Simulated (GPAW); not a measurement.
Consider Cs2Se (R-3m).

```
Cs Se
1.0
     2.98895    1.72567    4.87140
    -2.98895    1.72567    4.87140
     0.00000   -3.45134    4.87140
Cs Se
2 1
Direct
  0.25055 0.25055 0.25055
  0.74945 0.74945 0.74945
  0.00000 0.00000 0.00000
```

Absorber: atom 3, with 8 Cs at 3.66 Å (cubic, site symmetry -3m). Method: GPAW, LDA, full core hole (charged cell), 3-atom cell with 6.0 Å between holes, 4×4×4 k points, dipole transitions, Gaussian full width 2.33 eV up to 4 eV, rising linearly to 3.5 eV at 25 eV.

Q: Where do the maxima of the Se K edge fall?

Main maxima up to 30 eV above the zero (height): 5.6 eV (1.66), 13.6 eV (1.13), 17.4 eV (1.02), 22.0 eV (1.03) and 28.0 eV (1.20). A K edge sees empty p states on the absorber. 

The Se K spectrum (energy from the lowest empty level; intensity scaled to a mean of 1 over the first 20 eV):

```
E (eV)  intensity
  -2.0       0.00
  -1.5       0.01
  -1.0       0.02
  -0.5       0.06
   0.0       0.12
   0.5       0.24
   1.0       0.39
   1.5       0.57
   2.0       0.75
   2.5       0.91
   3.0       1.06
   3.5       1.20
   4.0       1.33
   4.5       1.47
   5.0       1.60
   5.5       1.66
   6.0       1.60
   6.5       1.41
   7.0       1.17
   7.5       0.97
   8.0       0.86
   8.5       0.83
   9.0       0.83
   9.5       0.84
  10.0       0.84
  10.5       0.84
  11.0       0.85
  11.5       0.88
  12.0       0.95
  12.5       1.03
  13.0       1.10
  13.5       1.13
  14.0       1.12
  14.5       1.06
  15.0       1.00
  15.5       0.97
  16.0       0.97
  16.5       0.99
  17.0       1.01
  17.5       1.02
  18.0       1.00
  18.5       0.97
  19.0       0.93
  19.5       0.91
  20.0       0.92
  20.5       0.95
  21.0       0.98
  21.5       1.01
  22.0       1.03
  22.5       1.01
  23.0       0.98
  23.5       0.95
  24.0       0.94
  24.5       0.94
  25.0       0.98
  25.5       1.03
  26.0       1.08
  26.5       1.14
  27.0       1.17
  27.5       1.20
  28.0       1.20
  28.5       1.20
  29.0       1.18
  29.5       1.16
  30.0       1.13
  30.5       1.09
  31.0       1.06
  31.5       1.05
  32.0       1.04
```

The script folds with a Gaussian, whereas the core hole's own line is a Lorentzian, so the onset is too steep and the first peak too high. The holes are only 6.0 Å apart, so the shape is probably not converged with cell size; no larger cell was run here. Lifetime broadening is put in by hand, and intensities beyond about 20 eV depend on it and on the partial waves. The structure is a computed Materials Project entry and may be a hypothetical form.

What the underlying runs cost (GPAW, LDA, Cs2Se, 3 atoms, cutoff 430 eV), all on 4 MPI ranks of Intel Xeon Platinum 8559C (Emerald Rapids), shared host:

| run | k-mesh | spectrum's k-mesh | empty bands | core hole | wall time |
| --- | --- | --- | --- | --- | --- |
| SCF | 5×5×5 | – | – | – | 11 s |
| core-level spectrum | 4×4×4 | 4×4×4 | 93 | FCH | 22 s |

[Banner, clock and machine lines of the logs are left out without a mark of their own.]

[Logs are printed without paths, hosts, clocks, repeated set-up lines and the standing remarks that a program may print on its own settings, such as how far it seeks lower states.]

[Hosts, paths, dates, database ids (printed as entryN), source tags and the programs' standing remarks are cut or masked in the printed files.]

[Lists of maxima count a maximum above −3 eV only where it reaches 4 % of the highest in the window and stands out from its surroundings by 2 % of it (1.5 % where it reaches 55 %); shoulders and weaker maxima are passed over, and of the rest the first, up to two pre-edge ones and the few strongest are named.]
